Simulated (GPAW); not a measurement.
Consider Tl2S (Carlinite, P-3m1).

```xyz
3
Lattice="4.0500 0.0000 0.0000 -2.0250 3.5074 0.0000 0.0000 0.0000 6.0633" Properties=species:S:1:pos:R:3 pbc="T T T"
Tl    2.0250    1.1691    1.6626
Tl    0.0000    2.3383    4.4008
S     0.0000    0.0000    0.0000
```

Absorber: atom 3, with 6 Tl at 2.87 Å (octahedral, site symmetry -3m). Method: GPAW, PBE, excited-electron core hole (neutral cell), 9-atom cell with 7.0 Å between holes, 4×4×4 k points, dipole transitions, Gaussian full width 0.9 eV up to 4 eV, rising linearly to 3.5 eV at 25 eV, without spin-orbit coupling.

Question: Predict the near-edge structure at the S K edge.

Main maxima up to 24 eV above the zero (height): 1.6 eV (1.95), 4.3 eV (2.26), 12.6 eV (1.17), 15.4 eV (1.15) and 23.3 eV (1.63). A K edge sees empty p states on the absorber. The total-energy difference is 2482.43 eV. One term is added: -16.94 eV, since the hole is spin-paired here and a spin-polarised one costs that much less in the free atom (computed apart). The photon energy is then 2465.49 eV. The functional leaves an error of a few eV in such absolute values.

The S K spectrum (energy from the lowest empty level; intensity scaled to a mean of 1 over the first 20 eV; polarised curves are means over the symmetry-equivalent atoms):

```csv
E (eV),isotropic,ε ⊥ c,ε ∥ c
-2.0,0.00,0.00,0.00
-1.5,0.00,0.00,0.00
-1.0,0.00,0.00,0.00
-0.5,0.05,0.06,0.01
0.0,0.30,0.39,0.12
0.5,0.90,1.06,0.58
1.0,1.57,1.68,1.35
1.5,1.95,2.04,1.77
2.0,1.67,1.63,1.74
2.5,1.18,1.03,1.48
3.0,1.23,1.21,1.28
3.5,1.68,1.90,1.23
4.0,2.13,2.43,1.52
4.5,2.23,2.38,1.94
5.0,1.93,1.83,2.14
5.5,1.27,1.09,1.64
6.0,0.68,0.59,0.85
6.5,0.44,0.43,0.45
7.0,0.30,0.34,0.23
7.5,0.22,0.27,0.13
8.0,0.19,0.24,0.10
8.5,0.19,0.22,0.13
9.0,0.22,0.24,0.19
9.5,0.30,0.30,0.28
10.0,0.40,0.40,0.41
10.5,0.53,0.52,0.55
11.0,0.69,0.67,0.72
11.5,0.90,0.88,0.94
12.0,1.08,1.04,1.17
12.5,1.16,1.09,1.31
13.0,1.14,1.05,1.34
13.5,1.10,1.01,1.27
14.0,1.08,1.03,1.18
14.5,1.10,1.09,1.12
15.0,1.14,1.15,1.11
15.5,1.15,1.17,1.10
16.0,1.12,1.15,1.07
16.5,1.06,1.08,1.01
17.0,0.98,1.00,0.94
17.5,0.91,0.93,0.88
18.0,0.87,0.88,0.84
18.5,0.84,0.85,0.82
19.0,0.85,0.86,0.82
19.5,0.88,0.91,0.84
20.0,0.95,0.98,0.88
20.5,1.05,1.09,0.96
21.0,1.17,1.22,1.07
21.5,1.31,1.37,1.20
22.0,1.45,1.50,1.34
22.5,1.55,1.60,1.45
23.0,1.62,1.66,1.53
23.5,1.62,1.64,1.58
24.0,1.57,1.57,1.58
24.5,1.47,1.43,1.54
25.0,1.34,1.28,1.47
25.5,1.21,1.12,1.38
26.0,1.08,0.99,1.27
26.5,0.98,0.90,1.16
27.0,0.91,0.84,1.05
27.5,0.87,0.82,0.97
28.0,0.85,0.82,0.89
28.5,0.83,0.83,0.83
29.0,0.83,0.85,0.79
29.5,0.83,0.87,0.75
30.0,0.83,0.88,0.73
30.5,0.84,0.90,0.71
31.0,0.85,0.91,0.71
31.5,0.86,0.92,0.72
32.0,0.87,0.93,0.74
```

The unit cell's mesh shows no gap over 0.35 eV. That is right for a metallic compound; for a small-gap or correlated insulator it would be the fault of the functional or of the assumed magnetic order, and the hole would be screened too well. The mesh is coarse (0.27 Å⁻¹ between points), so small maxima may be mesh ripples. Lifetime broadening is put in by hand, and intensities beyond about 20 eV depend on it and on the partial waves. The structure is a published determination, not relaxed.

What the underlying runs cost (GPAW, PBE, Tl2S, cutoff 430 eV), all on 4 MPI ranks of Intel Xeon Platinum 8488C (Sapphire Rapids), shared host:

| run | atoms | k-mesh | spectrum's k-mesh | empty bands | core hole | wall time |
| --- | --- | --- | --- | --- | --- | --- |
| SCF | 3 | 7×7×4 | – | – | – | 7.9 s |
| core-level spectrum | 9 | 3×3×3 | 4×4×4 | 156 | XCH | 2.6 min |

[Banner, clock and machine lines of the logs are left out without a mark of their own.]

[Logs are printed without paths, hosts, clocks, repeated set-up lines and the standing remarks that a program may print on its own settings, such as how far it seeks lower states.]

[Hosts, paths, dates, database ids (printed as entryN), source tags and the programs' standing remarks are cut or masked in the printed files.]

[Lists of maxima count a maximum above −3 eV only where it reaches 4 % of the highest in the window and stands out from its surroundings by 2 % of it (1.5 % where it reaches 55 %); shoulders and weaker maxima are passed over, and of the rest the first, up to two pre-edge ones and the few strongest are named.]
